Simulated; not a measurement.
# FeNi3: which magnetic order is lowest

A self-consistent run ends on one state, which hangs on the start. Several orders of FeNi3 are therefore started and their energies compared.

Main program and level: unnamed code; PBEsol; plane-wave spin-polarised DFT, collinear, default PAW files, self-consistent single point.

### 1. Starting point

Symmetry: R-3m, No. 166, trigonal system. Conventional cell: a = 2.499 Å, b = 2.499 Å, c = 24.516 Å, α = 90.00°, β = 90.00°, γ = 120.00°. Fe has 6 Ni at 2.49 Å and 6 Fe at 2.50 Å nearest. Nearest to Ni lie 3 Fe at 2.49 Å and 9 Ni at 2.50 to 2.51 Å. Nearest to Ni lie 12 Ni at 2.50 to 2.51 Å. Farther neighbours are not listed.

### 2. Order 1, typed as ferro ++++

The density is converged from the given moments; the state reached depends on that start.

All moments start parallel, the simplest order.

input.yaml

```yaml
crystal:
  lattice:
    - [1.2493709703, 0.721324666, 8.1720750979]
    - [-1.2493709703, 0.721324666, 8.1720750979]
    - [0.0, -1.4426493321, 8.1720750979]
  atoms:
    - { symbol: Fe, position: [0.0, 0.0, 0.0], spin: 2.8 }
    - { symbol: Ni, position: [0.25031, 0.25031, 0.25031], spin: 1.0 }
    - { symbol: Ni, position: [0.5, 0.5, 0.5], spin: 1.0 }
    - { symbol: Ni, position: [0.74969, 0.74969, 0.74969], spin: 1.0 }
magnetization:
  spin_polarized: true
kpoints:
  mp_grid: { grid: [16, 16, 16] }
hamiltonian:
  xc: pbesol
scf:
  occupations: { method: fermi_dirac, width: 0.1 }
  lower_state_search: "off"
checkpoint:
  write: ground.run
  compress: false
  write_wavefunctions: false
  write_every: 100000
```

Command:

```bash
> dft run input.yaml --threads 4 --pin off --max-ram 8192MiB --backend cpu --events-out ev --progress --plain --runs-dir out
```

Numbers of over 12 decimals in the logs are rounded to 6 here.

Output:

```text
basis.fft_grid_basis auto: the FFT boxes are laid along the combinations [[1, 0, -1], [0, 1, -1], [0, 0, 1]] of the cell's own vectors, 2.499, 2.499 and 8.298 Å long. The dense box has 18×18×60 points. Along the cell's own vectors, as sized, it would have 60×60×60, 11.11 times as many. Of the 12 symmetry operations that the crystal satisfies within crystal.symmetry.tolerance (time reversal apart; of a slab, those tha [...]
Engine: dft, x86_64-unknown-linux-gnu
Pseudopotentials: kind: paw
Pseudopotential: Fe, paw, valence charge 16, recommended cutoff 420 eV (normal), Fe.paw
Pseudopotential: Ni, paw, valence charge 18, recommended cutoff 420 eV (normal), Ni.paw
Functional definition: PBEsol
  exchange = pbesol_x
  correlation = pbesol_c
Crystal: 4 atoms, lattice volume = 44.188 Å³
Basis set: ecut = 420 eV, 831 PW (Γ), FFT grids on a1−a3, a2−a3, a3
Bands: 46, of which v1, the nominal top of the filled ones, is band 35 counted from 1 (34 counted from 0)
Symmetry: 12 space group operations
Space group: R-3m (ITA 166), of the structure as read, at distance tolerance 3.5e-5 Å
Magnetic group: BNS 166.97 (UNI 1327), of the structure as read, at distance tolerance 3.5e-5 Å
k-points: 417 of 4096
Non-local potential: Fe, projectors of the file, l = 0: 3, l = 1: 2, l = 2: 3, l = 3: 1
Non-local potential: Ni, projectors of the file, l = 0: 3, l = 1: 2, l = 2: 3, l = 3: 1
PAW form: soft (Blöchl's): semilocal exchange-correlation on the pseudo side does not see the compensation charge
PAW frozen core: Fe, regenerated for the run's functional, and the local potential with it (the file was generated under x = pbe(κ = 0.804, μ = 0.219515), c = pbe(β = 0.066725))
PAW frozen core: Ni, regenerated for the run's functional, and the local potential with it (the file was generated under x = pbe(κ = 0.804, μ = 0.219515), c = pbe(β = 0.066725))
PAW one-centre angular grid: Fe, 590 points (default); XC on 64 Gauss nodes
PAW one-centre angular grid: Ni, 590 points (default); XC on 64 Gauss nodes
Initial density: superposition of atomic densities (chi_scale 0.1, normalization cell)
Starting moments: Σ|m| = 5.8 μB on 4 of 4 sites
Initial wavefunctions: pseudopotential atomic-orbital guess
Functional: x = pbesol(κ = 0.804, μ = 0.123457), c = pbesol(β = 0.046)
iter 1 solved again at ethr=1.79e-3 eV; its pass at ethr=3.10e-3 eV (dr2=1.25e0 eV) is discarded
SCF iter   1: F=—  HF=-21863.691107 eV  |F-HF|=—  |Δ(HF+E_count)|=         —  Δρ=4.22e-2 (↑3.70e-2 ↓4.22e-2)  dr2=1.25e0  dr2_m=2.61e-1  M=4.532 μB ∫|m|=4.673 μB  β_m=0.30  ethr=1.79e-3  ⟨swp⟩=1.7  Hψ=165725  notcnv=0
preconditioner: auto → Kerker (q_TF=auto, 2.946 Å⁻¹)  [metal: Δε(μ)=0.003 eV  Ē_g=9.690 eV  σ=0.100 eV  W_gap=0.01  n_scr=12 (ndim 8)  ℏωp=34.4 eV  f_vac=0.000  D(μ)=5.08/eV (n_scr^D=64)]
spin=Collinear: Kerker preconditioning applied to the charge; magnetization (m = ρ↑ − ρ↓) channel mixes plain (no charge-response kernel on spin).
SCF iter   2: F=—  HF=-21863.789345 eV  |F-HF|=—  |Δ(HF+E_count)|=   9.82e-2  Δρ=3.40e-2 (↑1.93e-2 ↓3.40e-2)  dr2=2.24e0  dr2_m=8.60e-2  M=4.594 μB ∫|m|=4.791 μB  β_m=0.30  ethr=1.79e-3  ⟨swp⟩=2.2  Hψ=50128  notcnv=2  defer=2
SCF iter   3: F=—  HF=-21863.781619 eV  |F-HF|=—  |Δ(HF+E_count)|=   7.73e-3  Δρ=2.72e-2 (↑1.38e-2 ↓2.72e-2)  dr2=2.90e-1  dr2_m=8.82e-2  M=4.465 μB ∫|m|=4.699 μB  β_m=0.30  ethr=1.79e-3  ⟨swp⟩=2.0  Hψ=48961  notcnv=0  defer=1005
SCF iter   4: F=—  HF=-21863.787185 eV  |F-HF|=—  |Δ(HF+E_count)|=   5.57e-3  Δρ=1.18e-2 (↑7.59e-3 ↓1.18e-2)  dr2=8.16e-2  dr2_m=3.36e-2  M=4.462 μB ∫|m|=4.728 μB  β_m=0.30  ethr=4.14e-4  ⟨swp⟩=2.0  Hψ=45541  notcnv=0  defer=1607
SCF iter   5: F=—  HF=-21863.798434 eV  |F-HF|=—  |Δ(HF+E_count)|=   1.12e-2  Δρ=9.61e-3 (↑9.61e-3 ↓7.94e-3)  dr2=3.35e-2  dr2_m=2.45e-2  M=4.441 μB ∫|m|=4.730 μB  β_m=0.30  ethr=1.17e-4  ⟨swp⟩=2.2  Hψ=58814  notcnv=0  defer=1624
SCF iter   6: F=—  HF=-21863.807938 eV  |F-HF|=—  |Δ(HF+E_count)|=   9.50e-3  Δρ=8.27e-3 (↑8.27e-3 ↓4.57e-3)  dr2=3.23e-2  dr2_m=1.35e-2  M=4.425 μB ∫|m|=4.733 μB  β_m=0.30  ethr=4.79e-5  ⟨swp⟩=1.0  Hψ=37057  notcnv=0  defer=1624
SCF iter   7: F=—  HF=-21863.812739 eV  |F-HF|=—  |Δ(HF+E_count)|=   4.80e-3  Δρ=6.54e-3 (↑6.54e-3 ↓4.24e-3)  dr2=8.62e-3  dr2_m=1.07e-2  M=4.413 μB ∫|m|=4.734 μB  β_m=0.30  ethr=4.61e-5  ⟨swp⟩=1.0  Hψ=36819  notcnv=0  defer=1625
SCF iter   8: F=—  HF=-21863.815920 eV  |F-HF|=—  |Δ(HF+E_count)|=   3.18e-3  Δρ=5.11e-3 (↑5.11e-3 ↓3.64e-3)  dr2=1.65e-3  dr2_m=7.56e-3  M=4.403 μB ∫|m|=4.734 μB  β_m=0.30  ethr=1.23e-5  ⟨swp⟩=1.0  Hψ=36724  notcnv=0  defer=1625
SCF iter   9: F=—  HF=-21863.818033 eV  |F-HF|=—  |Δ(HF+E_count)|=   2.11e-3  Δρ=4.39e-3 (↑3.62e-3 ↓4.39e-3)  dr2=9.88e-4  dr2_m=6.46e-3  M=4.394 μB ∫|m|=4.732 μB  β_m=0.30  ethr=2.36e-6  ⟨swp⟩=1.7  Hψ=42742  notcnv=0  defer=1624
[...]
spin-set hold released at iteration 11 (site moments contracting): the magnetisation degrees of freedom join the quasi-Newton model from the next iteration; the mixer history was flushed
[...]
SCF iter  14: F=—  HF=-21863.821172 eV  |F-HF|=—  |Δ(HF+E_count)|=   1.18e-4  Δρ=2.92e-3 (↑1.64e-3 ↓2.92e-3)  dr2=6.16e-3  dr2_m=6.65e-4  M=4.375 μB ∫|m|=4.731 μB  β_m=0.42  ethr=1.10e-6  ⟨swp⟩=2.0  Hψ=57716  notcnv=0  defer=1629
SCF iter  15: F=—  HF=-21863.821077 eV  |F-HF|=—  |Δ(HF+E_count)|=   9.51e-5  Δρ=1.25e-3 (↑3.78e-4 ↓1.25e-3)  dr2=1.21e-3  dr2_m=1.39e-4  M=4.369 μB ∫|m|=4.732 μB  β_m=0.48  ethr=1.10e-6  ⟨swp⟩=2.0  Hψ=52894  notcnv=0  defer=1634
SCF iter  16: F=—  HF=-21863.821083 eV  |F-HF|=—  |Δ(HF+E_count)|=   5.37e-6  Δρ=5.74e-4 (↑1.24e-4 ↓5.74e-4)  dr2=2.79e-4  dr2_m=2.85e-5  M=4.371 μB ∫|m|=4.732 μB  β_m=0.60  ethr=1.10e-6  ⟨swp⟩=1.0  Hψ=37113  notcnv=0  defer=1635
SCF iter  17: F=—  HF=-21863.821075 eV  |F-HF|=—  |Δ(HF+E_count)|=   7.77e-6  Δρ=1.71e-4 (↑4.86e-5 ↓1.71e-4)  dr2=3.53e-5  dr2_m=2.64e-6  M=4.371 μB ∫|m|=4.731 μB  β_m=0.67  ethr=3.98e-7  ⟨swp⟩=1.0  Hψ=36553  notcnv=0  defer=1635
SCF iter  18: F=—  HF=-21863.821080 eV  |F-HF|=—  |Δ(HF+E_count)|=   5.17e-6  Δρ=1.68e-4 (↑6.32e-5 ↓1.68e-4)  dr2=3.64e-5  dr2_m=1.29e-6  M=4.371 μB ∫|m|=4.730 μB  β_m=0.49  ethr=5.04e-8  ⟨swp⟩=1.0  Hψ=37356  notcnv=0  defer=1638
SCF iter  19: F=—  HF=-21863.821079 eV  |F-HF|=—  |Δ(HF+E_count)|=   9.08e-7  Δρ=6.26e-5 (↑3.18e-5 ↓6.26e-5)  dr2=6.48e-6  dr2_m=2.60e-7  M=4.371 μB ∫|m|=4.730 μB  β_m=0.50  ethr=5.04e-8  ⟨swp⟩=1.0  Hψ=36562  notcnv=0  defer=1638
SCF iter  20: F=—  HF=-21863.821079 eV  |F-HF|=—  |Δ(HF+E_count)|=   8.84e-8  Δρ=3.12e-5 (↑8.38e-6 ↓3.12e-5)  dr2=7.87e-7  dr2_m=6.24e-8  M=4.371 μB ∫|m|=4.730 μB  β_m=0.62  ethr=9.26e-9  ⟨swp⟩=1.0  Hψ=36583  notcnv=0  defer=1638
SCF iter  21: F=—  HF=-21863.821079 eV  |F-HF|=—  |Δ(HF+E_count)|=   1.14e-8  Δρ=1.50e-5 (↑3.66e-6 ↓1.50e-5)  dr2=1.47e-7  dr2_m=1.49e-8  M=4.371 μB ∫|m|=4.730 μB  β_m=0.81  ethr=1.12e-9  ⟨swp⟩=1.0  Hψ=36553  notcnv=0  defer=1638
SCF iter  22: F=—  HF=-21863.821079 eV  |F-HF|=—  |Δ(HF+E_count)|=   1.70e-9  Δρ=8.61e-6 (↑3.75e-6 ↓8.61e-6)  dr2=1.13e-7  dr2_m=2.79e-9  M=4.371 μB ∫|m|=4.730 μB  β_m=0.57  ethr=1.43e-10  ⟨swp⟩=2.0  Hψ=67421  notcnv=0
SCF iter  23: F=-21863.821079 eV  HF=-21863.821079 eV  |F-HF|=3.58e-9  |Δ(HF+E_count)|=   3.02e-9  Δρ=2.12e-6 (↑8.82e-7 ↓2.12e-6)  dr2=3.83e-9  dr2_m=3.47e-10  M=4.371 μB ∫|m|=4.730 μB  ethr=1.43e-10  ⟨swp⟩=2.0  Hψ=65207  notcnv=0
SCF 1 converged in 23 iterations: F = -21863.821079 eV  dr2 = 3.83e-9
  greatest PAW one-centre occupation: 1.002 electrons in one spin orbital (limit 2), on the Fe atom at site 0 (counted from 0), in its partial waves of l = 1
SCF converged after 23 iterations
Magnetization: 4.3711 μB (37.1856 up, 32.8144 down)
Absolute magnetization: 4.7324 μB (∫|ρ↑−ρ↓|, with the PAW one-centre terms)
Spin contamination: 0.0767 ħ² per cell (⟨S²⟩ above its minimum at these occupations)
Per-site moments (μB) at R_I (Å): [(2.501601, 1.029117), (0.693301, 1.029117), (0.600261, 1.030731), (0.693301, 1.029117)]
Free energy (F): -21863.821079 eV
Harris-Foulkes:  -21863.821079 eV  (|F-HF|=3.58e-9)
Internal energy: -21863.658269 eV  (E = F + TS)
E sigma→0 (E₀):  -21863.739674 eV
Entropy (-TS):   -0.162810 eV (-40.702 meV/atom)
Fermi energy:    18.050959 eV
--- Per-component energies (eV) ---
  E_band       = -1074.731263
  E_kinetic    = 1197.068298
  E_local      = -12475.830780  (includes V_loc(G=0)·N_el)
  E_nonlocal   = 2129.561070
  E_hartree    = 5209.950237
  E_xc         = -370.083147
  E_vxc        = -478.791619  (∫ρ·V_xc dr)
  E_paw        = -6119.264077  (= ΣΔE_a)
  E_vpaw       = -1866.641108  (= ΣTr[D̂ρ^β])
  E_aug_tail   = 0.002054  (compensation charges beyond the density's cutoff)
  E_ewald      = -11435.832992
  E_core_change = 0.771068  (= ΣΔE_core)
  E_smearing   = -0.162810  (= −TS)
  E_closure    = 0.000000  (closes the sum)
  Σ components = -21863.821079   (vs F -21863.821079, Δ=0.00e0)
```

Wall time 39 s (4 threads of Intel Xeon at 2.70GHz, shared host); peak memory 1.3 GiB; 2.3 min of CPU time.

In the SCF lines HF is the Harris–Foulkes energy and dr2 the Hartree energy of the density residual, in eV; the loop may stop once dr2 is under the threshold and the program's other checks hold. Hψ counts applications of the Hamiltonian.

Site moment by atom:

| atom | site moment (μB) |
| --- | --- |
| Fe1 | 2.50 |
| Ni2 | 0.69 |
| Ni3 | 0.60 |
| Ni4 | 0.69 |

The run ends ferromagnetic, with moments up to 2.50 μB.

### 3. Order 2, typed as antiferro q=(0,0,1/2) +−+−+−+−

Wavevectors q are in fractions of the reciprocal vectors of the first cell as typed.

Opposed moments come next; the k mesh has the same density, so that energies compare.

The cell is doubled to 8 atoms to hold this order.

input.yaml, the sections that differ from step 2:

```yaml
crystal:
  lattice:
    - [1.2493709703, 0.721324666, 8.1720750979]
    - [-1.2493709703, 0.721324666, 8.1720750979]
    - [0.0, -2.8852986642, 16.3441501958]
  atoms:
    - { symbol: Fe, position: [0.0, 0.0, 0.0], spin: 2.8 }
    - { symbol: Fe, position: [0.0, 0.0, 0.5], spin: -2.8 }
    - { symbol: Ni, position: [0.25031, 0.25031, 0.125155], spin: 1.0 }
    - { symbol: Ni, position: [0.25031, 0.25031, 0.625155], spin: -1.0 }
    - { symbol: Ni, position: [0.5, 0.5, 0.25], spin: 1.0 }
    - { symbol: Ni, position: [0.5, 0.5, 0.75], spin: -1.0 }
    - { symbol: Ni, position: [0.74969, 0.74969, 0.374845], spin: 1.0 }
    - { symbol: Ni, position: [0.74969, 0.74969, 0.874845], spin: -1.0 }
kpoints:
  mp_grid: { grid: [16, 16, 8] }
output:
  write_density: true
  write_potential: true
  elf: true
  volumetric_format: npy
# magnetization, hamiltonian, scf, checkpoint: as in step 2
```

Output:

```text
[...]
Crystal: 8 atoms, lattice volume = 88.376 Å³
Basis set: ecut = 420 eV, 1703 PW (Γ), FFT grids on a1−a2, a2, −a1−a2+a3
Bands: 91, of which v1, the nominal top of the filled ones, is band 70 counted from 1 (69 counted from 0)
Symmetry: 2 space group operations
[...]
k-points: 554 of 2048 (time reversal used)
[...]
Starting moments: Σ|m| = 11.6 μB on 8 of 8 sites
Starting magnetic order: antiferromagnet; a translation exchanges its spin sublattices: spin-degenerate at every k-point
[...]
SCF iter   1: F=—  HF=-43727.123956 eV  |F-HF|=—  |Δ(HF+E_count)|=         —  Δρ=8.31e-2 (↑8.31e-2 ↓8.31e-2)  dr2=1.57e1  dr2_m=2.74e0  M=0.000 μB ∫|m|=7.852 μB  β_m=0.30  ethr=3.10e-3  ⟨swp⟩=4.3  Hψ=152947  notcnv=0  defer=2212
[...]
SCF iter  27: F=-43727.226503 eV  HF=-43727.226503 eV  |F-HF|=8.19e-8  |Δ(HF+E_count)|=   3.15e-9  Δρ=5.05e-6 (↑5.05e-6 ↓5.05e-6)  dr2=8.50e-8  dr2_m=2.06e-9  M=0.000 μB ∫|m|=5.231 μB  ethr=7.14e-11  ⟨swp⟩=6.9  Hψ=165998  notcnv=0
SCF 1 converged in 27 iterations: F = -43727.226503 eV  dr2 = 8.50e-8
[...]
SCF converged after 27 iterations
Magnetization: 0.0000 μB (70.0000 up, 70.0000 down)
Absolute magnetization: 5.2357 μB (∫|ρ↑−ρ↓|, with the PAW one-centre terms)
[...]
Per-site moments (μB) at R_I (Å): [(2.194148, 1.029117), (-2.194148, 1.029117), (0.150774, 1.029117), (-0.150774, 1.029117), (2.135765246332052e-5, 1.030731), (-2.135765246344404e-5, 1.030731), (-0.150744, 1.029117), (0.150744, 1.029117)]
Free energy (F): -43727.226503 eV
[...]
Internal energy: -43726.726330 eV  (E = F + TS)
E sigma→0 (E₀):  -43726.976417 eV
Entropy (-TS):   -0.500173 eV (-62.522 meV/atom)
Fermi energy:    18.003360 eV
[...]
--- Band table (eV; the first three rows and the last of 1108) ---
  k-point 0 ↑: bands = [... 66 lower, 17.6348, 17.6442, 17.6553, 17.7515, 17.9298, 17.9377, 18.0592, 18.3705, ... 17 higher]
  k-point 1 ↑: bands = [... 66 lower, 17.4453, 17.6185, 17.7478, 17.8526, 17.8910, 17.8954, 17.9920, 18.6382, ... 17 higher]
  k-point 2 ↑: bands = [... 66 lower, 17.5361, 17.5535, 17.6597, 17.7253, 17.7937, 17.7987, 17.8348, 18.0282, ... 17 higher]
  k-point 553 ↓: bands = [... 66 lower, 17.2485, 17.3074, 17.3248, 17.4100, 17.4506, 17.6679, 17.8495, 18.1059, ... 17 higher]
```

Wall time 5.3 min (4 threads); peak memory 4.3 GiB; 21 min of CPU time.

Site moment by atom:

| atom | site moment (μB) |
| --- | --- |
| Fe1 | 2.19 |
| Fe2 | -2.19 |
| Ni3 | 0.15 |
| Ni4 | -0.15 |
| Ni5 | 0.00 |
| Ni6 | 0.00 |
| Ni7 | -0.15 |
| Ni8 | 0.15 |

The run ends antiferromagnetic, with moments up to 2.19 μB; some typed moments turned over, 52.0 meV an atom above the first run in free energy.

### 4. Run 3 (antiferro q=(1/2,1/2,1/2) +−−++−+−)

The density is converged from the given moments; the state reached depends on that start.

The cell is doubled to 8 atoms to hold this order.

This run holds the same structure in another cell (a 8.298 → 16.597 Å, b 8.298 → 16.408 Å, c 16.597 → 16.408 Å, α 17.3 → 8.7°, β 17.3 → 8.7°, γ 17.3 → 8.7°).

input.yaml, the sections that differ from step 3:

```yaml
crystal:
  lattice:
    - [2.4987419406, 1.442649332, 16.3441501958]
    - [0.0, 1.442649332, 16.3441501958]
    - [1.2493709703, -0.7213246661, 16.3441501958]
  atoms:
    - { symbol: Fe, position: [0.0, 0.0, 0.0], spin: 2.8 }
    - { symbol: Fe, position: [0.5, 0.0, 0.0], spin: -2.8 }
    - { symbol: Ni, position: [0.874845, 0.25031, 0.25031], spin: -1.0 }
    - { symbol: Ni, position: [0.374845, 0.25031, 0.25031], spin: 1.0 }
    - { symbol: Ni, position: [0.75, 0.5, 0.5], spin: 1.0 }
    - { symbol: Ni, position: [0.25, 0.5, 0.5], spin: -1.0 }
    - { symbol: Ni, position: [0.625155, 0.74969, 0.74969], spin: 1.0 }
    - { symbol: Ni, position: [0.125155, 0.74969, 0.74969], spin: -1.0 }
kpoints:
  mp_grid: { grid: [8, 16, 16] }
# magnetization, hamiltonian, scf, checkpoint: as in step 3
# output: removed
```

Output:

```text
[...]
Crystal: 8 atoms, lattice volume = 88.376 Å³
Basis set: ecut = 420 eV, 1693 PW (Γ), FFT grids on a1−a3, a2−a3, a3
Bands: 91, of which v1, the nominal top of the filled ones, is band 70 counted from 1 (69 counted from 0)
Symmetry: 6 space group operations
[...]
k-points: 213 of 2048 (time reversal used)
[...]
Per-site moments (μB) at R_I (Å): [(2.507425, 1.029117), (-2.507425, 1.029117), (-0.679152, 1.029117), (0.679152, 1.029117), (0.284801, 1.030731), (-0.284801, 1.030731), (0.626809, 1.029117), (-0.626809, 1.029117)]
Free energy (F): -43727.556580 eV
[...]
Internal energy: -43727.194407 eV  (E = F + TS)
E sigma→0 (E₀):  -43727.375493 eV
Entropy (-TS):   -0.362173 eV (-45.272 meV/atom)
Fermi energy:    18.010297 eV
[...]
[key lines of the parts left out:]
SCF converged after 29 iterations
Magnetization: 0.0000 μB (70.0000 up, 70.0000 down)
```

Elapsed: 2.2 min, on 4 threads; peak memory 1.9 GiB.

Site moment by atom:

| atom | site moment (μB) |
| --- | --- |
| Fe1 | 2.51 |
| Fe2 | -2.51 |
| Ni3 | -0.68 |
| Ni4 | 0.68 |
| Ni5 | 0.28 |
| Ni6 | -0.28 |
| Ni7 | 0.63 |
| Ni8 | -0.63 |

The run ends antiferromagnetic, with moments up to 2.51 μB, 10.7 meV an atom above the first run in free energy.

### 5. Start 4: antiferro q=(0,1/2,1/2) +−+−+−+−

The cell is doubled to 8 atoms to hold this order.

This run holds the same structure in another cell (a 16.597 → 8.298 Å, b 16.408 → 16.597 Å, β 8.7 → 15.1°, γ 8.7 → 17.3°).

input.yaml, the sections that differ from step 4:

```yaml
crystal:
  lattice:
    - [1.2493709703, 0.721324666, 8.1720750979]
    - [-2.4987419406, 1.442649332, 16.3441501958]
    - [-1.2493709703, -0.7213246661, 16.3441501958]
  atoms:
    - { symbol: Fe, position: [0.0, 0.0, 0.0], spin: 2.8 }
    - { symbol: Fe, position: [0.0, 0.5, 0.0], spin: -2.8 }
    - { symbol: Ni, position: [0.25031, 0.0, 0.25031], spin: 1.0 }
    - { symbol: Ni, position: [0.25031, 0.5, 0.25031], spin: -1.0 }
    - { symbol: Ni, position: [0.5, 0.0, 0.5], spin: 1.0 }
    - { symbol: Ni, position: [0.5, 0.5, 0.5], spin: -1.0 }
    - { symbol: Ni, position: [0.74969, 0.0, 0.74969], spin: 1.0 }
    - { symbol: Ni, position: [0.74969, 0.5, 0.74969], spin: -1.0 }
kpoints:
  mp_grid: { grid: [16, 8, 16] }
# magnetization, hamiltonian, scf, checkpoint: as in step 4
```

Output:

```text
[...]
Crystal: 8 atoms, lattice volume = 88.376 Å³
Basis set: ecut = 420 eV, 1713 PW (Γ), FFT grids on a1, a2−a3, −2a1+a3
Bands: 91, of which v1, the nominal top of the filled ones, is band 70 counted from 1 (69 counted from 0)
Symmetry: 4 space group operations
[...]
k-points: 586 of 2048
[...]
Starting moments: Σ|m| = 11.6 μB on 8 of 8 sites
[...]
Per-site moments (μB) at R_I (Å): [(2.220679, 1.029117), (-2.220679, 1.029117), (-0.094280, 1.029117), (0.094280, 1.029117), (-0.210312, 1.030731), (0.210312, 1.030731), (-0.094280, 1.029117), (0.094280, 1.029117)]
Free energy (F): -43727.259961 eV
[...]
Internal energy: -43726.781833 eV  (E = F + TS)
E sigma→0 (E₀):  -43727.020897 eV
Entropy (-TS):   -0.478128 eV (-59.766 meV/atom)
Fermi energy:    18.004596 eV
[...]
[key lines of the parts left out:]
SCF converged after 28 iterations
Magnetization: 0.0000 μB (70.0000 up, 70.0000 down)
```

It took 2.5 min on 4 threads; peak memory 4.5 GiB; 9.6 min of CPU time.

The run ends antiferromagnetic, with moments up to 2.22 μB; some typed moments turned over, 47.8 meV an atom above the first run in free energy.

[end of part 1 of 2]

[Logs and program files are shortened in this print: banners, set-up blocks, solver, clock and traceback lines can be left out without a mark of their own.]

[Logs are printed without paths, hosts, clocks, repeated set-up lines and the standing remarks that a program may print on its own settings, such as how far it seeks lower states.]

[Hosts, paths, dates, database ids (printed as entryN), source tags and the programs' standing remarks are cut or masked in the printed files.]

[Where a cell is said to come from a database of computed structures, the database is the Materials Project.]
